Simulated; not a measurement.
Rows from a G0W0 calculation on BaZrS3 (Pnma) (G0W0 on PBE, plane waves, PAW; 2×2×2 mesh, 243 empty bands, screening to 36 eV), in eV. Spin-orbit coupling is left out.

```
row  k  band  start       Σx  Σc at the solution      Vxc
  A  Γ    c2  8.504  -10.037              -3.712  -14.680
  B  Γ    c1  8.447   -9.566              -3.860  -14.364
  C  Γ    v2  7.412  -18.163               2.664  -15.708
  D  Γ    v1  7.473  -18.292               2.752  -15.744
```

Give the quasiparticle energies and the shift of each level.

The quasiparticle equation reads E = start + Σx + Σc(E) − Vxc.

```
row  E (eV)  shift (eV)
  A   9.435      +0.931
  B   9.385      +0.938
  C   7.620      +0.208
  D   7.678      +0.205
```

The gap over the computed points goes from 0.97 eV to 1.71 eV.

Limits: not at the basis limit; no spin-orbit coupling; coarse k mesh.

Run time: 5.9 s on 1 × NVIDIA GB200 with 32 threads of Arm Neoverse V2, shared host (G0W0, PBE, BaZrS3, 20 atoms, k-mesh 2×2×2, cutoff 420 eV, 243 empty bands, screening cutoff 36 eV, contour deformation).

[Paths, hosts, dates, memory and timing lines, banners, echoed tables and standing remarks are left out of the program output.]

[Logs are printed without paths, hosts, clocks, repeated set-up lines and the standing remarks that a program may print on its own settings, such as how far it seeks lower states.]

[Runs of the session that timed out or met a known fault of the program may be left out.]

[Cells called generated may have been cut or substituted from an entry of the Crystallography Open Database or the Materials Project.]

[Hosts, paths, dates, database ids (printed as entryN), source tags and the programs' standing remarks are cut or masked in the printed files.]
